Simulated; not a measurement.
# NbPO5 (P4/n): H_i (bond centre, by O), q = +1, part 2 of 2

Wanted: the geometry of H_i (bond centre, by O) at charge +1 in NbPO5 (P4/n), and the states that it brings. We take a cell of 84 host atoms with 1 H put in.

Plane-wave PAW DFT, LDA; relaxation and single points of a defect supercell at fixed charge in a uniform background.

So far: Set-up; Geometry, LDA.

### Step 2. Geometry, LDA (continued)

Level of this step: plane-wave PAW DFT, LDA; relaxation of all atoms of a defect supercell at fixed charge in a uniform background.

The steps of the relaxation (22 of 25):

```
step  energy less that of the first step (eV)  largest force component (eV/Å)
   1                                   0.0000                        105.6088
   2                                 -20.2853                         21.1925
   3                                 -27.1480                         10.2353
   4                                 -29.1158                          9.1356
   6                                 -31.3639                          2.2609
   7                                 -31.8533                          2.4717
   8                                 -32.4051                          2.6369
   9                                 -32.9208                          1.9432
  10                                 -33.2911                          1.6079
  11                                 -33.5618                          1.0059
  12                                 -33.7854                          0.9779
  14                                 -33.9450                          0.3814
  15                                 -33.9723                          0.2739
  16                                 -33.9883                          0.2925
  17                                 -33.9954                          0.1896
  18                                 -34.0016                          0.1495
  19                                 -34.0100                          0.0880
  20                                 -34.0114                          0.1721
  22                                 -34.0258                          0.0498
  23                                 -34.0265                          0.0717
  24                                 -34.0270                          0.0172
  25                                 -34.0270                          0.0172
```

The atoms that moved most (Å, from the sites as typed, ahead of the random displacement, the mean shift of all atoms taken out):

```
atom      dx      dy      dz  length
 H85   0.714  -1.171  -0.926   1.655
 O37   0.202  -0.308   0.070   0.375
 O45  -0.056   0.239  -0.024   0.247
Nb57  -0.021   0.040   0.216   0.221
 O43  -0.138   0.040  -0.004   0.144
 O49  -0.119   0.008  -0.070   0.138
 O55   0.017   0.101   0.090   0.137
 O77  -0.082   0.028   0.080   0.118
```

The largest force component ends at 0.0172 eV/Å, within the tolerance of 0.03 eV/Å. The energy fell by 34.03 eV, counted from the randomly displaced start.

Neighbours of H85 at the end:

```
atom  distance (Å)
 O37         1.004
 O45         1.795
 O77         2.367
 O49         2.391
Nb57         2.422
 P33         2.432
 O53         2.582
 O41         2.605
 O81         2.619
Nb29         2.654
```

### Step 3. Single point on the relaxed structure

Defect states can disperse in a cell of this size, so the energy is taken again at a 2×2×2 shifted mesh, on the relaxed structure. This run also reports how far each state near the gap is spread.

The sampling is now a 2×2×2 shifted mesh.

The input, qp1.point/input.yaml:

```yaml
crystal:
  checkpoint: "../qp1.relax.run"
  host: checkpoint
total_charge: 1
basis:
  ecutwfc: 420
  xc_grid: 2
hamiltonian:
  xc: lda
kpoints:
  mp_grid: { grid: [2, 2, 2], shift: [0.5, 0.5, 0.5] }
scf:
  occupations: { method: fermi_dirac, width: 0.01 }
  max_iter: 100
output:
  forces: true
  eigenvalues: true
  charged_corrections:
    epsilon: [4.27, 4.27, 4.29]
    static_epsilon: [14.26, 14.26, 9.26]
    defect_position: [0.25, 0.75, 0.671384]
  eigenstates: { localisation: true }
  populations: true
  band_densities: [{ bands: [v1, v1] }, { bands: [c1, c1] }]
  write_density: true
  write_potential: true
  volumetric_format: npy
  elf: true
checkpoint:
  write: "../qp1.point.run"
  compress: false
  write_wavefunctions: false
  write_every: 100000
```

Launch:

```
dft run input.yaml --threads 4 --pin off --max-ram 6594MiB --backend cpu --events-out ev --progress --plain --runs-dir out
```

Numbers of over 12 decimals in the logs are rounded to 6 here.

The log of the run:

```text
[...]
crystal.checkpoint: the structure is that of <dir>, a `relax` run, at its step 25: its result, under lda at a charge of 1 e; 85 atoms read, 0 with a starting moment; no density is read with it (checkpoint.read); crystal.structure_sha256 for this input is
[...]
Crystal: 85 atoms, lattice volume = 978.830 Å³
Basis set: ecut = 420 eV, 19123 PW (Γ), exchange–correlation on 128×128×160 points (8 copies of the dense FFT grid, shifted against one another)
Bands: 373, of which v1, the nominal top of the filled ones, is band 288 counted from 1 (287 counted from 0)
Symmetry: 1 space group operations
[...]
k-points: 4 of 8 (time reversal used)
[...]
SCF iter   1: F=—  HF=-95424.427946 eV  |F-HF|=—  |Δ(HF+E_count)|=         —  Δρ=1.48e-2  dr2=2.05e0  ethr=1.77e-3  ⟨swp⟩=6.0  Hψ=6684  notcnv=0  defer=192
[...]
SCF iter  12: F=-95423.957025 eV  HF=-95423.957025 eV  |F-HF|=8.29e-10  |Δ(HF+E_count)|=   1.28e-8  Δρ=6.60e-7  dr2=4.43e-9  ethr=1.74e-11  ⟨swp⟩=9.0  Hψ=8543  notcnv=0
SCF 1 converged in 12 iterations: F = -95423.957025 eV  dr2 = 4.43e-9
[...]
SCF converged after 12 iterations
Free energy (F): -95423.957025 eV
[...]
Internal energy: -95423.957025 eV  (E = F + TS)
E sigma→0 (E₀):  -95423.957025 eV
Fermi energy:    7.330092 eV
[...]
--- Forces (eV/Å), atoms counted from 1 ---
  atom   1  Nb     0.05411796    -0.08191937     0.03547986
  atom   2  Nb     0.00599578    -0.00806378     0.11132824
  [... 26 atoms left out ...]
  atom  29  Nb     0.03169756    -0.07820951     0.01531916
  [... 7 atoms left out ...]
  atom  37  O     -0.08540843     0.13528592    -0.04648780
  [... 7 atoms left out ...]
  atom  45  O      0.02893375    -0.03867892     0.01500970
  [... 11 atoms left out ...]
  atom  57  Nb     0.08093390    -0.13572988     0.04492081
  [... 7 atoms left out ...]
  atom  65  O     -0.06983282     0.11148280     0.00291228
  [... 11 atoms left out ...]
  atom  77  O      0.01167957     0.03795133    -0.02667180
  [... 1 atom left out ...]
  atom  79  O     -0.00487450    -0.01823993    -0.01713550
  [... 1 atom left out ...]
  atom  81  O     -0.02443703     0.00493507    -0.01984276
  [... 1 atom left out ...]
  atom  83  O      0.01550433    -0.01708024    -0.01130906
  [... 1 atom left out ...]
  atom  85  H      0.02059435    -0.03041137     0.01707206
  max |Σ_I F_I| component: 1.76e-5 eV/Å
[...]
F Makov-Payne    = n/a  (the rows are of the electrons' constant alone; dft place-levels tells what screens the charge)
[...]
--- Band table (eV) ---
[...]
[... further k-points left out ...]
--- Löwdin populations: 85 sites ---
  site symbol       q [e]
     0     Nb     11.4278
     1     Nb     11.4526
  [... 26 atoms left out ...]
    28     Nb     11.4450
  [... 7 atoms left out ...]
    36      O      6.6259
  [... 7 atoms left out ...]
    44      O      6.7007
  [... 11 atoms left out ...]
    56     Nb     11.3961
  [... 7 atoms left out ...]
    64      O      6.5042
  [... 11 atoms left out ...]
    76      O      6.6728
  [... 1 atom left out ...]
    78      O      6.6406
  [... 1 atom left out ...]
    80      O      6.6668
  [... 1 atom left out ...]
    82      O      6.6484
  [... 1 atom left out ...]
    84      H      0.6206
  spilling = 0.010765 (of n_electrons = 576.000000)
--- Band densities, each state counted as filled ---
  window                                       electrons  max residual (eV)  cut levels
  bands: [v1, v1]                               2.000000             1.3e-9           0
  bands: [c1, c1]                               2.000000             1.8e-4           0
```

Wall time 2.6 min (4 threads of Arm Neoverse V2, shared host); peak memory 3.8 GiB; 10 min of CPU time.

The column dr2 measures how far the density is from self-consistency, as an energy; F and HF (Harris–Foulkes) agree once it is small.

Under LDA at a 2×2×2 shifted mesh the largest force component on this structure is 0.14 eV/Å, so it isn't at rest in these settings.

States next to the filling edge at the first k-point, on the run's own zero (eigenstates.tsv). The participation number counts the atoms that a state is spread over, of 85; bands count from 0.

```
spin  band  energy (eV)  occupation  participation  largest share on  share
both   282        5.591        2.00           35.5               O14   0.05
both   283        5.625        2.00           41.4               O24   0.06
both   284        5.660        2.00           49.4               O13   0.04
both   285        5.697        2.00           45.8               O16   0.05
both   286        5.717        2.00           35.6               O28   0.06
both   287        5.801        2.00           32.6               O40   0.05
both   288        8.855        0.00            4.9              Nb57   0.41
both   289        8.950        0.00            5.8              Nb57   0.35
both   290        9.245        0.00            8.3              Nb57   0.32
both   291        9.301        0.00           11.6              Nb31   0.20
both   292        9.373        0.00           11.4               Nb1   0.23
```

Under LDA at the first k-point of a 2×2×2 shifted mesh, the highest filled state is spread over 33 of 85 atoms, and the lowest empty one, 3.05 eV above it, is spread over 5 of 85 atoms.

Valence electrons by atom (Löwdin), nearest atoms first, with the excess over far atoms of the same element, which can also hold differences between inequivalent host sites (the log counts sites from 0):

```
atom  distance from the centre (Å)  electrons  excess
 O37                          0.96      6.626   0.009
Nb57                          1.04     11.396  -0.054
 H85                          1.66      0.621       -
 O79                          2.23      6.641   0.024
 O83                          2.24      6.648   0.032
 O77                          2.25      6.673   0.056
 O81                          2.25      6.667   0.050
 O65                          3.02      6.504  -0.113
```

Smooth density of the highest filled band in the bc plane at fractional x = 0.250, through the centre, with atoms of Nb and O and H within 0.45 Å of it.

Values in units of 1e-2 Å⁻³, 13 rows by 16 columns, each cell a mean:
```
0.0 0.0 0.0 0.1 0.1 0.0 0.0 0.0 0.0 0.0 0.0 0.1 0.2 0.0 0.0 0.0
0.0 0.0 0.0 0.1 0.0 0.0 0.0 0.0 0.0 0.0 0.0 0.1 0.1 0.0 0.0 0.0
0.0 0.0 0.1 0.5 0.5 0.4 0.0 0.0 0.0 0.0 0.0 0.0 0.0 0.0 0.0 0.0
0.0 0.0 0.4 3.0 3.8 1.4 0.1 0.0 0.0 0.0 0.0 0.0 0.0 0.0 0.0 0.0
0.0 0.0 0.0 0.1 0.1 0.1 0.0 0.0 0.0 0.0 0.0 0.0 0.0 0.0 0.0 0.0
0.0 0.0 0.0 0.1 0.1 0.0 0.0 0.0 0.0 0.0 0.0 0.1 0.0 0.0 0.0 0.0
0.0 0.0 0.1 0.2 0.1 0.1 0.0 0.0 0.0 0.0 0.0 0.0 0.0 0.0 0.0 0.0
0.0 0.1 0.8 5.3 6.1 2.1 0.2 0.0 0.0 0.0 0.0 0.0 0.0 0.0 0.0 0.0
0.0 0.0 0.2 0.4 0.4 0.4 0.0 0.0 0.0 0.0 0.0 0.0 0.0 0.0 0.0 0.0
0.0 0.0 0.0 0.1 0.1 0.1 0.0 0.0 0.0 0.0 0.0 0.2 0.3 0.1 0.0 0.0
0.0 0.0 0.0 0.0 0.0 0.0 0.0 0.0 0.0 0.0 0.0 0.0 0.0 0.0 0.0 0.0
0.0 0.0 0.5 3.1 3.5 1.1 0.1 0.0 0.0 0.0 0.0 0.0 0.0 0.0 0.0 0.0
0.0 0.0 0.4 2.0 2.1 0.9 0.1 0.0 0.0 0.0 0.0 0.0 0.0 0.0 0.0 0.0
```
Columns run along b (9.0 Å), rows up along c (12.0 Å). Atoms in or near the plane, at fractional coordinates: Nb at (0.75, 0.08), Nb at (0.25, 0.26), O at (0.75, 0.26), O at (0.25, 0.08), Nb at (0.75, 0.41), Nb at (0.25, 0.59), O at (0.71, 0.60), O at (0.25, 0.41), Nb at (0.75, 0.76), Nb at (0.25, 0.93), O at (0.75, 0.92), O at (0.26, 0.74), H at (0.60, 0.59).

Smooth density of the lowest empty band in the bc plane at fractional x = 0.250, through the centre, with atoms of Nb and O and H within 0.45 Å of it.

Values in Å⁻³, 13 rows by 16 columns, each cell a mean:
```
0.00 0.00 0.01 0.01 0.00 0.01 0.00 0.00 0.00 0.00 0.01 0.00 0.02 0.01 0.00 0.00
0.00 0.00 0.00 0.00 0.00 0.00 0.00 0.00 0.00 0.00 0.02 0.03 0.02 0.03 0.01 0.00
0.00 0.00 0.00 0.00 0.00 0.00 0.00 0.00 0.00 0.01 0.12 0.40 0.20 0.20 0.02 0.00
0.00 0.00 0.00 0.00 0.00 0.00 0.00 0.00 0.00 0.00 0.07 0.27 0.24 0.26 0.04 0.00
0.00 0.00 0.00 0.00 0.00 0.00 0.00 0.00 0.00 0.00 0.01 0.02 0.03 0.06 0.02 0.00
0.00 0.00 0.00 0.01 0.00 0.00 0.00 0.00 0.00 0.01 0.01 0.04 0.02 0.00 0.00 0.00
0.00 0.00 0.00 0.00 0.00 0.00 0.00 0.00 0.00 0.00 0.00 0.01 0.01 0.00 0.00 0.00
0.00 0.00 0.00 0.00 0.00 0.00 0.00 0.00 0.00 0.00 0.00 0.02 0.01 0.01 0.00 0.00
0.00 0.00 0.00 0.00 0.00 0.00 0.00 0.00 0.00 0.00 0.00 0.01 0.01 0.01 0.00 0.00
0.00 0.00 0.00 0.00 0.00 0.00 0.00 0.00 0.00 0.00 0.00 0.00 0.01 0.00 0.00 0.00
0.00 0.00 0.00 0.00 0.00 0.00 0.00 0.00 0.00 0.00 0.01 0.02 0.01 0.02 0.00 0.00
0.00 0.00 0.00 0.00 0.00 0.00 0.00 0.00 0.00 0.00 0.04 0.15 0.10 0.08 0.01 0.00
0.00 0.00 0.00 0.00 0.00 0.00 0.00 0.00 0.00 0.01 0.05 0.10 0.09 0.09 0.01 0.00
```
Columns run along b (9.0 Å), rows up along c (12.0 Å). Atoms in or near the plane, at fractional coordinates: Nb at (0.75, 0.08), Nb at (0.25, 0.26), O at (0.75, 0.26), O at (0.25, 0.08), Nb at (0.75, 0.41), Nb at (0.25, 0.59), O at (0.71, 0.60), O at (0.25, 0.41), Nb at (0.75, 0.76), Nb at (0.25, 0.93), O at (0.75, 0.92), O at (0.26, 0.74), H at (0.60, 0.59).

Valence density in the bc plane at fractional x = 0.250, through the centre, with atoms of Nb and O and H within 0.45 Å of it. It is the smooth field of the valence electrons, not physical close to the nuclei.

Values in e/Å³, 13 rows by 16 columns, each cell a mean:
```
0.0 0.1 0.6 3.5 4.2 1.6 0.2 0.1 0.0 0.0 0.4 3.0 3.7 0.7 0.1 0.0
0.1 0.1 0.4 2.2 2.8 0.9 0.2 0.1 0.0 0.0 0.3 1.9 2.5 0.5 0.1 0.0
0.0 0.0 0.2 1.1 1.8 0.5 0.1 0.0 0.1 0.1 0.5 2.6 3.4 1.3 0.2 0.1
0.0 0.0 0.3 2.8 4.7 1.1 0.1 0.0 0.0 0.1 0.5 2.9 3.7 1.4 0.2 0.1
0.0 0.1 0.4 2.2 2.9 1.0 0.1 0.1 0.1 0.2 1.1 2.7 1.2 0.2 0.0 0.0
0.1 0.1 0.6 3.4 4.2 1.7 0.2 0.1 0.1 0.4 1.7 4.1 1.6 0.2 0.0 0.0
0.0 0.1 0.2 0.7 0.9 0.3 0.1 0.1 0.0 0.1 0.2 0.8 0.9 0.3 0.1 0.1
0.0 0.0 0.4 3.3 5.0 1.0 0.1 0.0 0.1 0.1 0.7 4.0 4.7 1.8 0.2 0.1
0.0 0.1 0.3 1.6 2.2 0.6 0.1 0.0 0.0 0.1 0.3 1.7 2.3 0.7 0.1 0.0
0.1 0.1 0.8 4.1 4.8 1.8 0.2 0.1 0.0 0.0 0.4 3.3 5.0 1.1 0.1 0.0
0.0 0.1 0.2 1.0 1.4 0.4 0.1 0.1 0.0 0.1 0.2 0.8 1.1 0.3 0.1 0.0
0.0 0.0 0.3 2.5 3.6 0.7 0.1 0.0 0.1 0.1 0.6 3.3 4.0 1.4 0.2 0.1
0.0 0.0 0.3 2.1 2.9 0.7 0.1 0.0 0.0 0.1 0.4 2.4 3.0 1.0 0.1 0.0
```
Columns run along b (9.0 Å), rows up along c (12.0 Å). Atoms in or near the plane, at fractional coordinates: Nb at (0.75, 0.08), Nb at (0.25, 0.26), O at (0.75, 0.26), O at (0.25, 0.08), Nb at (0.75, 0.41), Nb at (0.25, 0.59), O at (0.71, 0.60), O at (0.25, 0.41), Nb at (0.75, 0.76), Nb at (0.25, 0.93), O at (0.75, 0.92), O at (0.26, 0.74), H at (0.60, 0.59).

From the caveats of place-levels on the LDA run of this state at a 2×2×2 shifted mesh, each cut to its opening words:

- charge +1: how wide its charge is, is not read beside other atoms or cores, and a band state would take no correction

### Step 4. What came out

- charge: +1
- total moment: none, the run has no spin polarisation
- energy gained in the first finished relaxation of this state as set up: 34.03 eV, from the start as set up
- largest displacement from the places given at the start: 1.65 Å
- neighbours of H85: O 1.00, O 1.79, O 2.37, O 2.39, Nb 2.42, P 2.43 Å
- correction by place-levels, image charge and alignment (LDA): 0.13 eV
- highest filled state at the first k-point: spread over 33 of 85 atoms
- lowest empty state at the first k-point: 3.05 eV above it, spread over 5 of 85 atoms

**Reading.** At charge +1 the cell relaxes by 34.03 eV from its start (a figure that depends in part on that start) in its first finished relaxation; after the last one (LDA) atoms stand up to 1.65 Å from the places given at the start; at the first k-point the highest filled state is spread over 33 of 85 atoms and the lowest empty one lies 3.05 eV above it. place-levels (LDA) holds charge +1 at 0 μB, and puts (+1/0) at 2.97 eV above the valence top, with a gap of 3.34 eV. The energy fell by 34.027 eV from the randomly displaced start; against the sites as typed, H85 ends farthest off, by 1.65 Å, once the mean shift is taken out. H85 ends 1.66 Å from where it was put, so the defect's name tells the start alone. Limits: LDA makes the gap too small and tends to spread out bound carriers; force components of up to 0.14 eV/Å remain in a run at the final settings.

[Logs are printed without paths, hosts, clocks, repeated set-up lines and the standing remarks that a program may print on its own settings, such as how far it seeks lower states.]

[Hosts, paths, dates, database ids (printed as entryN), source tags and the programs' standing remarks are cut or masked in the printed files.]

[A defect's name tells the site on which it was built; relaxed atoms can leave that site.]

[For some hosts the program warned that the k-mesh of the response run may be too coarse for force constants and the static dielectric constant; such warnings are not shown here.]
